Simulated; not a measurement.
# Sc (P6_3/mmc, 2 atoms in the cell): free strain along b against strain, fitted and tested on a withheld row

System: Sc (P6_3/mmc, 2 atoms in the cell), 2 Sc in the cell. From the study “Sc (P6_3/mmc, 2 atoms in the cell) under uniaxial strain along c”.

Method: DFT LDA, scalar-relativistic, plane waves, PAW; PAW set soft_1. Settings shared by all rows: cutoff 420 eV, 15×15×8 k-mesh. The PAW files were made for PBE; the program adapts parts of them to the functional of the run, but their partial waves stay those of PBE, an approximation that was not tested in this session. Only the zone centre was solved, so an instability at another wavevector cannot show here.

Stress is positive in compression; energies are extrapolated to zero smearing, and E0 is that at rest; the edges not held and the atoms are relaxed in each cell; all runs use 15×15×8 k points and Methfessel-Paxton smearing of 0.2 eV.

The table, with one value held back:

| strain (%) | free strain along b (%) |
| --- | --- |
| -4 | ? |
| -3 | 0.658 |
| -2 | 0.435 |
| -1 | 0.215 |
| 0 | 0.000 |
| 1 | -0.215 |
| 2 | -0.430 |
| 3 | -0.647 |
| 4 | -0.869 |

**Question.** What free strain along b should the row at strain = -4 % hold? Fit a suitable law to the other rows.

**Law.** A free edge answers a strain in proportion at first, so a cubic holds the ratio and its change. In symbols, y = c0 + c1 x + c2 x² + c3 x³, both in %, with free strain along b in %.

**Fit.** Least squares on 8 rows gives c0 = -2.7489e-4, c1 = -0.21488, c2 = 6.3528e-4 and c3 = -3.0051e-4.

| strain (%) | computed | fit | computed − fit |
| --- | --- | --- | --- |
| -3 | 0.658 | 0.6582 | -0.0002 |
| -2 | 0.435 | 0.4344 | 0.0006 |
| -1 | 0.215 | 0.2155 | -0.0005 |
| 0 | 0.000 | -0.0003 | 0.0003 |
| 1 | -0.215 | -0.2148 | -0.0002 |
| 2 | -0.430 | -0.4299 | -0.0001 |
| 3 | -0.647 | -0.6473 | 0.0003 |
| 4 | -0.869 | -0.8689 | -0.0001 |

At zero strain the ratio is −c1 = 0.215, the Poisson ratio for this pair of directions.

**Prediction.** At strain = -4 % the law predicts 0.8886 %. The computed value is 0.888 %, within one unit of its last digit of the prediction. The row lies beyond the fitted rows, so this is an extrapolation. The miss is of the size of the rounding of the printed values.

Wall times in the study that this comes from, which may hold more runs than are used here (LDA, Sc, 2 atoms, k-mesh 15×15×8, cutoff 420 eV), all on 4 threads of Intel Xeon at 2.50GHz (Skylake/Cascade Lake), shared host:

| run | runs | wall time |
| --- | --- | --- |
| cell relaxation | 11 | 13 to 39 s each |
| DFPT phonons | 9 | 38 to 61 s each |

[Hosts, paths, dates, database ids (printed as entryN), source tags and the programs' standing remarks are cut or masked in the printed files.]
